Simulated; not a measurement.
# Charge state 0 of H_O in Li2O (Fm-3m), part 2 of 2

Aim: the structure, spin and electronic states of H_O in Li2O (Fm-3m) with charge 0. The model is a cell of 81 host atoms with 1 O taken out and 1 H put in.

Plane-wave PAW DFT, PBEsol and r2SCAN; relaxation and single points of a defect supercell.

So far: Set-up; Relaxing the atoms, PBEsol.

## (3) Single point

Level of this step: plane-wave PAW DFT, PBEsol; single point of a neutral defect supercell on the structure relaxed with PBEsol; PAW set soft_1.

The relaxed structure is kept and the sampling changed to a 2×2×2 shifted mesh. This run also reports how far each state near the gap is spread, and the spin density at the nuclei.

The sampling is now a 2×2×2 shifted mesh.

The input, q0_M1.point/input.yaml:

```yaml
crystal:
  checkpoint: "../q0_M1.relax.run"
  host: checkpoint
basis:
  ecutwfc: 420
  xc_grid: 2
hamiltonian:
  xc: pbesol
  pseudopotentials: { kind: paw, paw: { folder: soft_1 }, xc_functional: pbe }
kpoints:
  mp_grid: { grid: [2, 2, 2], shift: [0.5, 0.5, 0.5] }
magnetization:
  spin_polarized: true
  initial_magnetization: 1
  spin_locking: { lock_magnetization: hard }
scf:
  occupations: { method: fermi_dirac, width: 0.01 }
  max_iter: 80
output:
  forces: true
  eigenvalues: true
  charged_corrections:
    epsilon: 2.94
    static_epsilon: 7.44
    defect_position: [0.666667, 0.333333, 0.666667]
  eigenstates: { localisation: true }
  populations: true
  efg: {}
checkpoint:
  read: "../q0_M1.relax.run"
  write: "../q0_M1.point.run"
  compress: false
  write_wavefunctions: false
  write_every: 100000
```

Started as:

```
$ dft run input.yaml --threads 4 --pin off --max-ram 7536MiB --backend cpu --events-out ev --progress --plain --runs-dir out
```

Numbers of over 12 decimals in the logs are rounded to 6 here.

What it wrote:

```text
[...]
crystal.checkpoint: the structure is that of <dir>, a `relax` run, at its step 13: its result, under pbesol at a charge of 0 e; 81 atoms read, 0 with a starting moment; crystal.structure_sha256 for this input is
[...]
Crystal: 81 atoms, lattice volume = 647.690 Å³
Basis set: ecut = 420 eV, 12627 PW (Γ), exchange–correlation on 144×144×144 points (8 copies of the dense FFT grid, shifted against one another)
Bands: 241, of which v1, the nominal top of the filled ones, is band 160 counted from 1 (159 counted from 0)
Symmetry: 1 space group operations
[...]
k-points: 4 of 8 (time reversal used)
[...]
Stability of the state it starts from, as read at its close in the collinear treatment: not read negative (Ritz values of 1 − χ₀K, real part plus size of imaginary part, from 1.1 to 1.3, by its mixing steps under no symmetry); [...]
Starting moments: Σ|m| = 1 μB on 81 of 81 sites; this step starts from the density that it was given
[...]
iter 1 solved again at ethr=1.79e-6 eV; its pass at ethr=3.10e-3 eV (dr2=5.69e-3 eV) is discarded
[...]
SCF iter   8: F=-25637.010331 eV  HF=-25637.010331 eV  |F-HF|=2.54e-8  |Δ(HF+E_count)|=   8.75e-9  Δρ=1.25e-6 (↑1.25e-6 ↓1.24e-6)  dr2=3.05e-8  dr2_m=6.27e-11  M=1.000 μB ∫|m|=1.054 μB  ethr=1.33e-11  ⟨swp⟩=3.1  Hψ=4002  notcnv=0
SCF 1 converged in 8 iterations: F = -25637.010331 eV  dr2 = 3.05e-8
[...]
SCF converged after 8 iterations
[...]
Magnetization: 1.0000 μB (160.0000 up, 159.0000 down)
Absolute magnetization: 1.0534 μB (∫|ρ↑−ρ↓|, with the PAW one-centre terms)
[...]
Per-site moments (μB) at R_I (Å): [(0.000333321, 0.814763), (0.000600966, 0.806549), (0.000495128, 0.803818), [... 78 left out ...]
Free energy (F): -25637.010331 eV
[...]
Internal energy: -25637.010331 eV  (E = F + TS)
E sigma→0 (E₀):  -25637.010331 eV
Fermi energy:    7.686976 (↑ 7.686982, ↓ 5.390123) eV
[...]
--- Forces (eV/Å), atoms counted from 1 ---
  atom   1  Li     0.00727502     0.00098027     0.00490575
  atom   2  Li    -0.00632673    -0.02357982    -0.00707492
  [... 28 atoms left out ...]
  atom  31  Li    -0.00813421     0.01865059     0.01441223
  [... 2 atoms left out ...]
  atom  34  Li    -0.00491061    -0.00864438     0.02885961
  [... 5 atoms left out ...]
  atom  40  Li     0.00047886     0.02909965    -0.00674390
  [... 3 atoms left out ...]
  atom  44  Li    -0.02845595     0.01787196     0.01514943
  [... 12 atoms left out ...]
  atom  57  O      0.01253990    -0.00300487    -0.01506621
  atom  58  Li     0.01513957    -0.02118825    -0.02474715
  [... 3 atoms left out ...]
  atom  62  Li    -0.01538918    -0.02542903     0.00169985
  [... 5 atoms left out ...]
  atom  68  Li    -0.01473283     0.00476559    -0.02909604
  [... 2 atoms left out ...]
  atom  71  Li    -0.01063638    -0.02633154    -0.02483029
  atom  72  H      0.05260373     0.00003251     0.01534509
  [... 9 atoms left out ...]
  max |Σ_I F_I| component: 4.93e-6 eV/Å
--- PAW observables at the nuclei: V_zz in 10²¹ V/m², potentials from the cell's mean, atoms counted from 1 ---
  [... 60 lines on atoms farther from the defect left out ...]
  atom  31  Li V_zz =    +0.123829   η = 0.0782   by run symmetry: allowed
            electrostatic potential = -167.040066 V   contact ρ = 93.317985 e/Å³   contact ρ_s (e/Å³): all electrons +0.289498, valence +0.287027
  [... 4 lines on atoms farther from the defect left out ...]
  atom  34  Li V_zz =    +0.178849   η = 0.7691   by run symmetry: allowed
[...]
atom  40  Li V_zz =    +0.179340   η = 0.7699   by run symmetry: allowed
[...]
atom  44  Li V_zz =    +0.204670   η = 0.5474   by run symmetry: allowed
[...]
atom  57  O  V_zz =    -0.538988   η = 0.5446   by run symmetry: allowed
[...]
atom  58  Li V_zz =    +0.175703   η = 0.7867   by run symmetry: allowed
[...]
atom  62  Li V_zz =    +0.213549   η = 0.5746   by run symmetry: allowed
[...]
atom  68  Li V_zz =    +0.213853   η = 0.5632   by run symmetry: allowed
[...]
atom  71  Li V_zz =    +0.118475   η = 0.0937   by run symmetry: allowed
[...]
atom  72  H  V_zz =    -0.165084   η = 0.2669   by run symmetry: allowed
[...]
--- Band table (eV; the first three rows and the last of 8) ---
[...]
[... further k-points left out ...]
--- Löwdin populations: 81 sites ---
  site symbol       q [e]    m [muB]
     0     Li      2.2831     0.0005
     1     Li      2.2831     0.0011
  [... 28 atoms left out ...]
    30     Li      2.4160     0.1602
  [... 2 atoms left out ...]
    33     Li      2.2999     0.0044
  [... 5 atoms left out ...]
    39     Li      2.3015     0.0055
  [... 3 atoms left out ...]
    43     Li      2.3308     0.0530
  [... 12 atoms left out ...]
    56      O      7.2712     0.0017
    57     Li      2.2978     0.0046
  [... 3 atoms left out ...]
    61     Li      2.3559     0.0848
  [... 5 atoms left out ...]
    67     Li      2.3505     0.0780
  [... 2 atoms left out ...]
    70     Li      2.3406     0.0468
    71      H      1.5092     0.0251
  [... 9 atoms left out ...]
  spilling = 0.014305 (of n_electrons = 319.000000)
```

Elapsed: 2.4 min, on 4 threads of Arm Neoverse V1, shared host; peak memory 3.3 GiB; 9.2 min of CPU time.

Under PBEsol at a 2×2×2 shifted mesh the largest force component on this structure is 0.05 eV/Å.

States next to the filling edge at the first k-point, on the run's own zero (eigenstates.tsv). The participation number counts the atoms that a state is spread over, of 81; bands count from 0.

```csv
spin,band,energy (eV),occupation,participation,largest share on,share
down,153,2.505,1.00,26.8,O63,0.07
down,154,2.576,1.00,31.5,O33,0.06
down,155,2.579,1.00,30.7,O33,0.06
down,156,2.627,1.00,32.5,O81,0.06
down,157,2.770,1.00,29.8,O45,0.05
down,158,2.771,1.00,29.7,O63,0.05
down,159,8.119,0.00,32.6,Li31,0.09
down,160,8.413,0.00,73.0,Li70,0.02
down,161,8.446,0.00,70.9,Li58,0.03
down,162,8.457,0.00,71.9,H72,0.02
down,163,8.710,0.00,46.0,H72,0.06
up,154,2.569,1.00,31.8,O33,0.06
up,155,2.570,1.00,31.3,O33,0.06
up,156,2.603,1.00,35.5,O81,0.04
up,157,2.765,1.00,29.8,O45,0.05
up,158,2.766,1.00,29.8,O63,0.05
up,159,7.344,1.00,15.8,Li31,0.15
up,160,8.295,0.00,46.5,Li58,0.05
up,161,8.305,0.00,44.8,H72,0.05
up,162,8.383,0.00,71.1,Li70,0.02
up,163,8.488,0.00,56.8,H72,0.05
up,164,8.503,0.00,58.3,H72,0.04
```

Under PBEsol at the first k-point of a 2×2×2 shifted mesh, the highest filled state is spin up, spread over 16 of 81 atoms, and the lowest empty one, 0.78 eV above it, is spin down, spread over 33 of 81 atoms.

Valence electrons by atom (Löwdin), nearest atoms first, with the excess over far atoms of the same element, which can also hold differences between inequivalent host sites (the log counts sites from 0):

```csv
atom,distance from the centre (Å),electrons,excess
H72,0.51,1.509,-
Li58,1.99,2.298,0.014
Li44,2.02,2.331,0.047
Li34,2.02,2.300,0.016
Li40,2.04,2.301,0.018
Li68,2.06,2.350,0.067
Li62,2.06,2.356,0.072
Li71,2.25,2.341,0.057
```

The atoms' spheres hold 0.24 of the 1 μB, none over 0.04 μB.

Contact couplings A = (2/3) μ0 ge μB gN μN ρs / (2S h), for each element's most abundant magnetic isotope:

```
atom  isotope  distance from the centre (Å)  contact spin density (e/Å³)  A (MHz)
Li31      7Li                          2.26                        0.289     74.5
 H72       1H                          0.51                       0.0880     58.3
Li62      7Li                          2.06                        0.139     35.9
Li68      7Li                          2.06                        0.127     32.8
 O63      17O                          3.32                        0.357    -32.1
Li71      7Li                          2.25                        0.124     31.8
 O69      17O                          3.32                        0.347    -31.2
 O45      17O                          3.30                        0.305    -27.4
Li44      7Li                          2.02                       0.0796     20.5
 O81      17O                          3.28                        0.188    -16.9
```

## (4) Single point, r2SCAN

r2SCAN on the same structure is run to see how far the result rests on the functional, though not on the errors that semilocal functionals share; the sampling changes too, to one point at (¼, ¼, ¼), so differences hold both changes. This run also reports how far each state near the gap is spread, and the spin density at the nuclei.

The sampling is now one point at (¼, ¼, ¼).

The input, q0_M1.r2scan/input.yaml:

```yaml
crystal:
  checkpoint: "../q0_M1.relax.run"
  host: checkpoint
basis:
  ecutwfc: 500
  xc_grid: 2
hamiltonian:
  xc: r2scan
  pseudopotentials: { kind: paw, paw: { folder: soft_1 } }
kpoints:
  mp_grid: { grid: [1, 1, 1], shift: [0.25, 0.25, 0.25] }
magnetization:
  spin_polarized: true
  initial_magnetization: 1
  spin_locking: { lock_magnetization: hard }
scf:
  occupations: { method: fermi_dirac, width: 0.01 }
  max_iter: 80
output:
  forces: true
  eigenvalues: true
  charged_corrections:
    epsilon: 2.94
    static_epsilon: 7.44
    defect_position: [0.666667, 0.333333, 0.666667]
  eigenstates: { localisation: true }
  populations: true
  efg: {}
checkpoint:
  write: "../q0_M1.r2scan.run"
  compress: false
  write_wavefunctions: false
  write_every: 100000
```

What it wrote:

```text
[...]
Warning: This run holds its total moment fixed (magnetization.spin_locking.lock_magnetization: hard) and mixes its density by anderson or broyden (scf.mixing.algorithm, typed or taken by auto). [...]
[...]
Crystal: 81 atoms, lattice volume = 647.690 Å³
Basis set: ecut = 500 eV, 16457 PW (Γ), exchange–correlation on 144×144×144 points (8 copies of the dense FFT grid, shifted against one another)
Bands: 241, of which v1, the nominal top of the filled ones, is band 160 counted from 1 (159 counted from 0)
Symmetry: 1 space group operations
[...]
k-points: 1
[...]
Starting moments: Σ|m| = 1 μB on 81 of 81 sites
[...]
atom  71  Li V_zz =    +0.114398   η = 0.1096   by run symmetry: allowed
[...]
atom  72  H  V_zz =    -0.190243   η = 0.2287   by run symmetry: allowed
[...]
--- Band table (eV) ---
[...]
--- Löwdin populations: 81 sites ---
  site symbol       q [e]    m [muB]
     0     Li      2.2656     0.0004
     1     Li      2.2663     0.0015
[...]
30     Li      2.4252     0.1882
[...]
33     Li      2.2841     0.0018
[...]
39     Li      2.2855     0.0027
[...]
43     Li      2.3283     0.0646
[...]
56      O      7.3171     0.0024
    57     Li      2.2822     0.0021
  [... 3 atoms left out ...]
    61     Li      2.3550     0.0983
  [... 5 atoms left out ...]
    67     Li      2.3492     0.0911
  [... 2 atoms left out ...]
    70     Li      2.3281     0.0536
    71      H      1.5373     0.0304
  [... 9 atoms left out ...]
  spilling = 0.013129 (of n_electrons = 319.000000)
[key lines of the parts left out:]
SCF converged after 16 iterations
Magnetization: 1.0000 μB (160.0000 up, 159.0000 down)
Free energy (F): -25961.486592 eV
Fermi energy:    8.042125 (↑ 8.078270, ↓ 5.593772) eV
```

It took 87 s on 4 threads; peak memory 2.5 GiB.

Under r2SCAN at one point at (¼, ¼, ¼) the largest force component on this structure is 0.17 eV/Å, so it isn't at rest in these settings.

Under r2SCAN at one point at (¼, ¼, ¼), the highest filled state is spin up, spread over 13 of 81 atoms, and the lowest empty one, 1.29 eV above it, is spin down, spread over 32 of 81 atoms.

The largest moments in the atoms' spheres: H72 0.04, Li31 0.04, O63 0.02, O69 0.02, Li62 0.02, O45 0.02 μB.

Isotropic hyperfine couplings from the contact spin densities (Fermi contact term with core polarisation, no dipolar part), the largest:

```csv
atom,isotope,distance from the centre (Å),contact spin density (e/Å³),A (MHz)
Li31,7Li,2.26,0.370,95.4
H72,1H,0.51,0.126,83.2
Li62,7Li,2.06,0.165,42.6
O63,17O,3.32,0.470,-42.3
O69,17O,3.32,0.453,-40.7
```

From the caveats of place-levels on the PBEsol run of this state at a 2×2×2 shifted mesh, each cut to its opening words:

- charge 0 (1 μB): its alignment with the host at atomic sites is doubtful: the mean over the far sites moves by +0.0862 eV from their farther parts to their nearer, more than [...]
- charge 0 (1 μB): its displacements don't fall off away from the defect: farther atoms stand 0.022 Å off the host's places

## (5) Summary of results

| Property | Result |
| --- | --- |
| charge | 0 |
| total moment | 1.00 μB, locked in the input |
| energy gained in the first finished relaxation of this state as set up | 1.11 eV, from the randomly displaced start |
| largest displacement from the ideal sites (PBEsol) | 0.51 Å |
| neighbours of H72 (PBEsol) | Li 1.75, Li 1.87, Li 1.88, Li 1.94, Li 2.19, Li 2.31, Li 2.34 Å |
| move of H72 off its site | 0.51 Å |
| highest filled state at the first k-point (PBEsol, 2×2×2 shifted mesh) | spin up, spread over 16 of 81 atoms |
| lowest empty state at the first k-point (PBEsol, 2×2×2 shifted mesh) | 0.78 eV above it, spin down, spread over 33 of 81 atoms |
| largest contact hyperfine coupling (PBEsol, 2×2×2 shifted mesh) | 75 MHz (7Li, Li31) |
| highest filled state at the first k-point (r2SCAN, one point at (¼, ¼, ¼)) | spin up, spread over 13 of 81 atoms |
| lowest empty state at the first k-point (r2SCAN, one point at (¼, ¼, ¼)) | 1.29 eV above it, spin down, spread over 32 of 81 atoms |

What this shows: At charge 0 the cell relaxes by 1.11 eV from its start (a figure that depends in part on that start) in its first finished relaxation; after the last one (PBEsol) atoms stand up to 0.51 Å from the ideal sites; at the first k-point (PBEsol, 2×2×2 shifted mesh) the highest filled state is spread over 16 of 81 atoms and the lowest empty one lies 0.78 eV above it. place-levels (PBEsol) holds charge 0 at 1 μB, and puts (+1/0) at 4.68 eV (no change of the lowest state) and (0/−1) at 3.64 eV (no change of the lowest state) above the valence top, with a gap of 4.88 eV. The energy fell by 1.114 eV from the randomly displaced start; against the sites as typed, H72 ends farthest off, by 0.51 Å, once the mean shift is taken out. Limits (PBEsol results): PBEsol makes the gap too small and tends to spread out bound carriers.

[Logs are printed without paths, hosts, clocks, repeated set-up lines and the standing remarks that a program may print on its own settings, such as how far it seeks lower states.]

[Hosts, paths, dates, database ids (printed as entryN), source tags and the programs' standing remarks are cut or masked in the printed files.]

[A defect's name tells the site on which it was built; relaxed atoms can leave that site.]

[For some hosts the program warned that the k-mesh of the response run may be too coarse for force constants and the static dielectric constant; such warnings are not shown here.]
